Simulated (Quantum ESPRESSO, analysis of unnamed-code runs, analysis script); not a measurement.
**V_F in KMgF3 (Pm-3m): levels at two cutoffs (Quantum ESPRESSO)**

Aim: the levels and formation energies of V_F in KMgF3 (Pm-3m), first at a low plane-wave cutoff, which gives cheap structures, then at a higher one. The model is a cell of 60 host atoms with 1 F taken out.

Main program and level: Quantum ESPRESSO 7.5; two cutoffs on one cell.

**1. Starting point**

The cell holds 59 atoms: 12 K, 12 Mg and 35 F. Its edges and angles: a = 8.887 Å, b = 11.242 Å, c = 7.949 Å, α = 90.0°, β = 90.0°, γ = 108.4°. It derives from KMgF3 (space group Pm-3m). Nearest the centre at fractional (0.500, 0.500, 0.500): Mg51 at 1.99 Å, Mg20 at 1.99 Å, F28 at 2.81 Å, F59 at 2.81 Å, F58 at 2.81 Å, F42 at 2.81 Å, F56 at 2.81 Å, F11 at 2.81 Å.

Structure file:

```xyz
59
Lattice="7.9490 3.9745 0.0000 -7.9490 7.9490 0.0000 0.0000 0.0000 7.9490" Properties=species:S:1:pos:R:3 pbc="T T T"
K    -1.9872    1.9872    1.9872
K     1.9872    1.9872    1.9872
K     1.9872    5.9617    1.9872
Mg    0.0000    0.0000    0.0000
Mg    0.0000    3.9745    0.0000
Mg    3.9745    3.9745    0.0000
F     0.0000    1.9872    0.0000
F     3.9745    1.9872    0.0000
F     3.9745    5.9617    0.0000
F     0.0000    0.0000    1.9872
F     0.0000    3.9745    1.9872
F     3.9745    3.9745    1.9872
F    -1.9872    3.9745    0.0000
F     1.9872    3.9745    0.0000
F     5.9617    3.9745    0.0000
K    -1.9872    1.9872    5.9617
K     1.9872    1.9872    5.9617
K     1.9872    5.9617    5.9617
Mg    0.0000    0.0000    3.9745
Mg    0.0000    3.9745    3.9745
Mg    3.9745    3.9745    3.9745
F     0.0000    1.9872    3.9745
F     3.9745    1.9872    3.9745
F     3.9745    5.9617    3.9745
F     0.0000    0.0000    5.9617
F     0.0000    3.9745    5.9617
F     3.9745    3.9745    5.9617
F    -1.9872    3.9745    3.9745
F     1.9872    3.9745    3.9745
F     5.9617    3.9745    3.9745
K    -5.9617    5.9617    1.9872
K    -1.9872    5.9617    1.9872
K    -1.9872    9.9362    1.9872
Mg   -3.9745    3.9745    0.0000
Mg   -3.9745    7.9490    0.0000
Mg    0.0000    7.9490    0.0000
F    -3.9745    5.9617    0.0000
F     0.0000    5.9617    0.0000
F     0.0000    9.9362    0.0000
F    -3.9745    3.9745    1.9872
F    -3.9745    7.9490    1.9872
F     0.0000    7.9490    1.9872
F    -5.9617    7.9490    0.0000
F    -1.9872    7.9490    0.0000
F     1.9872    7.9490    0.0000
K    -5.9617    5.9617    5.9617
K    -1.9872    5.9617    5.9617
K    -1.9872    9.9362    5.9617
Mg   -3.9745    3.9745    3.9745
Mg   -3.9745    7.9490    3.9745
Mg    0.0000    7.9490    3.9745
F    -3.9745    5.9617    3.9745
F     0.0000    9.9362    3.9745
F    -3.9745    3.9745    5.9617
F    -3.9745    7.9490    5.9617
F     0.0000    7.9490    5.9617
F    -5.9617    7.9490    3.9745
F    -1.9872    7.9490    3.9745
F     1.9872    7.9490    3.9745
```

The host's dielectric constants go in as inputs: 2.12 for the electrons alone, 6.75 with the ions, from a response run on this crystal (DFPT, PBEsol, ph.x of Quantum ESPRESSO) at that run's own cell.

The cell's shortest repeat is 7.9 Å.

**2. The charge states at 27 Ry**

Each charge needs its own total energy at its own relaxed structure. The first state starts from small random displacements of the atoms near the defect, and the others from the structure of a charge already relaxed. A uniform background keeps charged cells neutral.

Method: Quantum ESPRESSO plane-wave DFT, PBEsol, GBRV 1.5 PBEsol potentials. One state in full; the table below says how the others differ.

pw.in reads:

```
&CONTROL
  calculation = 'relax'
  prefix = 'pwscf'
  outdir = './tmp'
  pseudo_dir = './pseudo'
  tprnfor = .true.
  disk_io = 'low'
  nstep = 70
  forc_conv_thr = 0.0019
  etot_conv_thr = 0.0001
/
&SYSTEM
  ibrav = 0
  nat = 59
  ntyp = 3
  ecutwfc = 27
  ecutrho = 216
  nbnd = 241
  occupations = 'fixed'
  tot_charge = -1
  nosym = .true.
/
&ELECTRONS
  conv_thr = 6d-08
  electron_maxstep = 100
  mixing_beta = 0.5
/
&IONS
  ion_dynamics = 'bfgs'
/
ATOMIC_SPECIES
K     39.0983 k_pbesol_v1.4.uspp.F.UPF
Mg    24.3050 mg_pbesol_v1.4.uspp.F.UPF
F     18.9984 f_pbesol_v1.4.uspp.F.UPF
CELL_PARAMETERS angstrom
   7.9489736784    3.9744868392    0.0000000000
  -7.9489736784    7.9489736784    0.0000000000
   0.0000000000    0.0000000000    7.9489736784
ATOMIC_POSITIONS crystal
K      0.0000000000    0.2500000000    0.2500000000
K      0.3333333333    0.0833333334    0.2500000000
K      0.6652834140    0.4148965187    0.2557754300
[... 7 atom lines left out ...]
F      0.3345033871    0.3359428477    0.2447761631
[... 6 atom lines left out ...]
K      0.6710068565    0.4171481344    0.7457993939
[... 1 atom line left out ...]
Mg     0.3351258745    0.3379884754    0.4992563967
[... 5 atom lines left out ...]
F      0.3361967145    0.3358253029    0.7450976989
[... 1 atom line left out ...]
F      0.1674906118    0.4128866334    0.5026505022
F      0.5041339928    0.2482351101    0.4978372409
[... 2 atom lines left out ...]
K      0.3326372678    0.5844743120    0.2559633982
[... 14 atom lines left out ...]
K      0.3326607679    0.5807136724    0.7448003050
[... 3 atom lines left out ...]
Mg     0.6704306622    0.6687140264    0.4953979435
[... 6 atom lines left out ...]
F      0.5010485465    0.7462819294    0.5025777185
F      0.8294769002    0.5816934938    0.5046820189
K_POINTS crystal
1
0.25 0.25 0.25 1.0
```

pp_potential.in reads:

```
&INPUTPP
  prefix = 'pwscf'
  outdir = './tmp'
  filplot = 'potential.dat'
  plot_num = 11
/
&PLOT
  nfile = 1
  filepp(1) = 'potential.dat'
  iflag = 3
  output_format = 6
  fileout = 'potential.cube'
/
```

The run is started by

```console
$ OMP_NUM_THREADS=1 mpirun -n 4 pw.x -in pw.in > pw.out
$ OMP_NUM_THREADS=1 mpirun -n 4 pp.x -in pp_potential.in > pp_potential.out
```

What it wrote:

```text
[shortened: banners, details of potentials and solvers, and blank lines are left out]
     one sub-group per band group will be used
     scalapack distributed-memory algorithm (size of sub-group:  2*  2 procs)
     bravais-lattice index     =            0
     lattice parameter (alat)  =      16.7944  a.u.
     unit-cell volume          =    5084.1814 (a.u.)^3
     number of atoms/cell      =           59
     number of atomic types    =            3
     number of electrons       =       474.00
     number of Kohn-Sham states=          241
     kinetic-energy cutoff     =      27.0000  Ry
     charge density cutoff     =     216.0000  Ry
     scf convergence threshold =      6.0E-08
     mixing beta               =       0.5000
     number of iterations used =            8  plain     mixing
     energy convergence thresh.=      1.0E-04
     force convergence thresh. =      1.9E-03
     Exchange-correlation= SLA  PW   PSX  PSC
                           (   1   4  10   8   0   0   0)
[...]
total energy              =   -3887.99089814 Ry
     estimated scf accuracy    <          4.4E-09 Ry
     iteration #  6     ecut=    27.00 Ry     beta= 0.50
[...]
k = 0.0932 0.3727 0.2795 ( 12040 PWs)   bands (ev):
   -68.1543 -68.1191 -68.1172 -68.0770 -68.0418 -68.0405 -68.0172 -68.0108
[...]
highest occupied, lowest unoccupied level (ev):     8.4740   10.6892
!    total energy              =   -3887.99089814 Ry
     estimated scf accuracy    <          4.0E-10 Ry
[...]
convergence has been achieved in   6 iterations
     Forces acting on atoms (cartesian axes, Ry/au):
     atom    1 type  1   force =     0.00000966    0.00006088   -0.00015437
[...]
Total force =     0.004976     Total SCF correction =     0.000062
[...]
bfgs converged in  16 scf cycles and  15 bfgs steps
[...]
End of BFGS Geometry Optimization
     Final energy             =   -3887.9908981439 Ry
[...]
ATOMIC_POSITIONS (crystal)
K                0.0070985798        0.2502314685        0.2560587198
[...]
JOB DONE.
```

Elapsed: 14 min, on 4 MPI ranks of Arm Neoverse V1, shared host; peak memory 1.5 GiB.

The runs, on 4 MPI ranks of Arm Neoverse V1, shared host:

```tsv
charge	moment held (μB)	k-points	occupations	outcome	force calls	largest force component (eV/Å)	time
−1	no spin	one point at (¼, ¼, ¼)	fixed	converged	16	0.046	14 min
+1	no spin	one point at (¼, ¼, ¼)	fixed	converged	20	0.034	17 min
0	1	one point at (¼, ¼, ¼)	fixed	converged	14	0.027	27 min
```

**3. The charge states at 40 Ry**

Each charge needs its own total energy at its own relaxed structure. These runs start from structures relaxed at a lower cutoff in the same cell. A uniform background keeps charged cells neutral.

Method: Quantum ESPRESSO plane-wave DFT, PBEsol, GBRV 1.5 PBEsol potentials. One state in full; the table below says how the others differ.

pw.in reads:

```
&CONTROL
  calculation = 'relax'
  prefix = 'pwscf'
  outdir = './tmp'
  pseudo_dir = './pseudo'
  tprnfor = .true.
  disk_io = 'low'
  nstep = 70
  forc_conv_thr = 0.00097
  etot_conv_thr = 0.0001
/
&SYSTEM
  ibrav = 0
  nat = 59
  ntyp = 3
  ecutwfc = 40
  ecutrho = 324
  nbnd = 241
  occupations = 'fixed'
  tot_charge = -1
  nosym = .true.
/
&ELECTRONS
  conv_thr = 6d-08
  electron_maxstep = 100
  mixing_beta = 0.5
/
&IONS
  ion_dynamics = 'bfgs'
/
ATOMIC_SPECIES
K     39.0983 k_pbesol_v1.4.uspp.F.UPF
Mg    24.3050 mg_pbesol_v1.4.uspp.F.UPF
F     18.9984 f_pbesol_v1.4.uspp.F.UPF
CELL_PARAMETERS angstrom
   7.9489736784    3.9744868392    0.0000000000
  -7.9489736784    7.9489736784    0.0000000000
   0.0000000000    0.0000000000    7.9489736784
ATOMIC_POSITIONS crystal
K      0.0070985798    0.2502314685    0.2560587198
K      0.3322214928    0.0878567312    0.2555686396
K      0.6706308730    0.4145367396    0.2441061984
[... 7 atom lines left out ...]
F      0.3268455035    0.3265460629    0.2454197877
[... 6 atom lines left out ...]
K      0.6707245027    0.4144587345    0.7557228351
[... 1 atom line left out ...]
Mg     0.3567442348    0.3560371069    0.4996619912
[... 5 atom lines left out ...]
F      0.3272670771    0.3263924021    0.7542459493
[... 1 atom line left out ...]
F      0.1575321640    0.4116571920    0.4998426704
F      0.4963363250    0.2418879603    0.4992566310
[... 2 atom lines left out ...]
K      0.3300343039    0.5857297470    0.2439912415
[... 9 atom lines left out ...]
F      0.6736468124    0.6732497605    0.2455526332
[... 4 atom lines left out ...]
K      0.3300914650    0.5855433926    0.7557327348
[... 3 atom lines left out ...]
Mg     0.6439086604    0.6436631345    0.5001460107
[... 6 atom lines left out ...]
F      0.5042325332    0.7580135147    0.4996502778
F      0.8433084432    0.5885654136    0.5003294636
K_POINTS crystal
1
0.25 0.25 0.25 1.0
```

pp_potential.in is that of step 2.

What it wrote:

```text
[shortened: banners, details of potentials and solvers, and blank lines are left out]
[banner, memory and clock lines left out]
     one sub-group per band group will be used
     bravais-lattice index     =            0
     lattice parameter (alat)  =      16.7944  a.u.
     unit-cell volume          =    5084.1814 (a.u.)^3
     number of atoms/cell      =           59
     number of atomic types    =            3
     number of electrons       =       474.00
     number of Kohn-Sham states=          241
     kinetic-energy cutoff     =      40.0000  Ry
     charge density cutoff     =     324.0000  Ry
     scf convergence threshold =      6.0E-08
     mixing beta               =       0.5000
     number of iterations used =            8  plain     mixing
     energy convergence thresh.=      1.0E-04
     force convergence thresh. =      9.7E-04
     Exchange-correlation= SLA  PW   PSX  PSC
                           (   1   4  10   8   0   0   0)
     nstep                     =           70
[...]
energy             new  =   -3890.2397354238 Ry
     new trust radius        =       0.0022553567 bohr
[...]
ATOMIC_POSITIONS (crystal)
K                0.0070079917        0.2502150549        0.2559714499
[...]
Self-consistent Calculation
[...]
k = 0.0932 0.3727 0.2795 ( 21704 PWs)   bands (ev):
   -67.8882 -67.8610 -67.8610 -67.7982 -67.7717 -67.7711 -67.7267 -67.7261
[...]
highest occupied, lowest unoccupied level (ev):     8.4812   10.6999
!    total energy              =   -3890.24017119 Ry
[...]
convergence has been achieved in   7 iterations
     Forces acting on atoms (cartesian axes, Ry/au):
     atom    1 type  1   force =     0.00002885   -0.00002956   -0.00016319
[...]
Total force =     0.003137     Total SCF correction =     0.000043
[...]
bfgs converged in   6 scf cycles and   5 bfgs steps
[...]
End of BFGS Geometry Optimization
     Final energy             =   -3890.2401711865 Ry
[...]
ATOMIC_POSITIONS (crystal)
K                0.0061940045        0.2500684026        0.2551797676
```

Run time: 8.4 min. Hardware: 4 MPI ranks; peak memory 2.3 GiB.

The runs, on 4 MPI ranks of Arm Neoverse V1, shared host:

```tsv
charge	moment held (μB)	k-points	occupations	outcome	force calls	largest force component (eV/Å)	time
−1	no spin	one point at (¼, ¼, ¼)	fixed	converged	6	0.019	8.4 min
+1	no spin	one point at (¼, ¼, ¼)	fixed	converged	3	0.022	4.5 min
0	1	one point at (¼, ¼, ¼)	fixed	converged	4	0.025	11 min
```

**4. Corrections**

A charged cell interacts with its periodic copies and the background. The energy of a point charge, screened by the host's static dielectric constant, removes the leading part. The potential at far atoms (Gaussian weight of 0.7 Å), less the host's and less the model's, gives a shift, which enters times the charge. Each cutoff has its own host run, band edges and elemental references.

The cutoff of 27 Ry, by state, in eV:

```tsv
charge	moment (μB)	energy over the host, electrons at the valence top	point-charge term	shift at far sites	its spread	correction
−1	0	670.217	0.325	-0.056	0.163	0.381
+1	0	658.425	0.325	-0.164	0.146	0.161
0	1	664.073	0.000	-0.114	0.021	0.000
```

The cutoff of 40 Ry, by state, in eV:

```tsv
charge	moment (μB)	energy over the host, electrons at the valence top	point-charge term	shift at far sites	its spread	correction
−1	0	670.846	0.325	-0.058	0.176	0.383
+1	0	659.019	0.325	-0.161	0.142	0.164
0	1	664.657	0.000	-0.111	0.019	0.000
```

**5. Side by side**

Gap and levels in eV, each from its own valence top; in brackets without the correction:

```tsv
cutoff	gap	(+1/0)	(0/−1)
27 Ry	7.166	5.486 (5.648)	6.526 (6.145)
40 Ry	7.196	5.475 (5.638)	6.572 (6.189)
```

Formation energies in eV, Fermi level at the valence top, the exchanged atoms taken from or given to their elements:

```tsv
charge	27 Ry	40 Ry	difference
+1	1.292	1.295	0.003
0	6.779	6.769	-0.010
−1	13.304	13.341	0.037
```

**6. Summary of results**

```yaml
difference_in_the_gap: 0.030 eV
largest_difference_in_a_level: 0.046 eV
largest_difference_in_a_formation_energy: 0.037 eV
```

The corrected levels differ by at most 0.046 eV, at (0/−1), the gaps by 0.030 eV and the formation energies by 0.037 eV. The cutoff of 27 Ry gives (+1/0) at 5.49 and (0/−1) at 6.53 eV above the valence top, in a gap of 7.17 eV (charges −1 to +1 were run). The cutoff of 40 Ry gives (+1/0) at 5.47 and (0/−1) at 6.57 eV above the valence top, in a gap of 7.20 eV (charges −1 to +1 were run). From the first structures the second relaxations gained at most 0.006 eV. The remarks that follow take the numbers of the cutoff of 40 Ry. The potential shift scatters over the far sites; times the charge that is up to 0.18 eV, a measure of how far the corrections hold. The elemental reference is the F2 molecule, taken at 0 K, with no correction of the binding and no zero-point energy. Core time for the states listed: 3.8 h with the cutoff of 27 Ry, the first from displaced ideal sites and the others chained to it, 1.6 h with the cutoff of 40 Ry from relaxed ones, on shared hosts. Two cutoffs alone don't show that the higher one is converged. What this leaves open: one k-point off the zone centre stands for the whole zone; periodic copies of the defect are only 7.9 Å apart; PBEsol makes the gap too small and tends to spread out bound carriers.

[Logs are printed without paths, hosts, clocks, repeated set-up lines and the standing remarks that a program may print on its own settings, such as how far it seeks lower states.]

[Hosts, paths, dates, database ids (printed as entryN), source tags and the programs' standing remarks are cut or masked in the printed files.]

[Where a table of states has a column of steps, it counts the stored structures, which are thinned; the runs took as many ionic steps or more.]

[For some hosts the program warned that the k-mesh of the response run may be too coarse for force constants and the static dielectric constant; such warnings are not shown here.]
